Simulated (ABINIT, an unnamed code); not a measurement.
Two runs on Bi2S2O (P4/nmm).

```
Bi S O
1.0
     3.95410    0.00000    0.00000
     0.00000    3.95410    0.00000
     0.00000    0.00000   14.05058
Bi S O
4 4 2
Direct
  0.00000 0.50000 0.86650
  0.50000 0.00000 0.13350
  0.50000 0.00000 0.58909
  0.00000 0.50000 0.41091
  0.50000 0.00000 0.89431
  0.00000 0.50000 0.10569
  0.00000 0.50000 0.68749
  0.50000 0.00000 0.31251
  0.00000 0.00000 0.50000
  0.50000 0.50000 0.50000
```

The cell and positions are those that the Materials Project relaxed with its own functionals (PBE, PBE+U or r2SCAN), kept fixed. Spin-orbit coupling is left out unless a run names it.

The first (ABINIT, G0W0 on PBEsol, norm-conserving files, 4×4×1 mesh, 209 bands, screening to 114.3 eV, Godby-Needs plasmon pole) moved the gap on the mesh from 0.95 eV to 1.28 eV.

Question: What gap does the second give (ABINIT, G0W0 on PBEsol, norm-conserving files, 4×4×1 mesh, 209 bands, screening to 114.3 eV, Hybertsen-Louie plasmon pole)?

1.33 eV, that is +0.04 eV from the first. These two treatments agree here; that need not hold for other pole counts or grids.

In the G0W0 run levels were corrected at 2 k points alone, so a gap called «on the mesh» is the least over those, and an edge elsewhere would be missed.

The 4×4×1 mesh is coarse for this cell, which bears on the long-range parts of exchange and screening.

Wall times in the study that this comes from, which may hold more runs than are used here (ABINIT, PBEsol, Bi2S2O, 10 atoms, cutoff 42 Ha), all on 8 MPI ranks of AMD EPYC 9R45 (Zen 5), shared host:

| run | k-mesh | bands | screening cutoff | frequencies | runs | wall time |
| --- | --- | --- | --- | --- | --- | --- |
| SCF | 6×6×2 | – | – | – | 1 | 4.5 min |
| states at fixed density | 4×4×1 | 462 | – | – | 1 | 11 min |
| screening | 4×4×1 | 209 | 4.2 Ha | plasmon pole | 1 | 3.7 min |
| G0W0 self-energy | 4×4×1 | 209 | 4.2 Ha | plasmon pole | 2 | 28 to 30 s each |

Each time is that of one step. Some steps read the files of earlier runs, which need not all be listed here.

[Paths, hosts, dates, memory and timing lines, banners, echoed tables and standing remarks are left out of the program output.]

[Logs are printed without paths, hosts, clocks, repeated set-up lines and the standing remarks that a program may print on its own settings, such as how far it seeks lower states.]

[Runs of the session that timed out or met a known fault of the program may be left out.]

[Hosts, paths, dates, database ids (printed as entryN), source tags and the programs' standing remarks are cut or masked in the printed files.]

[G0W0 gaps are taken among the corrected bands and points alone; a level outside them can change the order at an edge.]

[Where the unnamed code stands beside ABINIT at settings called matched, ABINIT's density can come from a denser mesh and the files from another edition; pairs whose starting gaps differed by over 0.03 eV were left out, so agreement reads better than it is.]
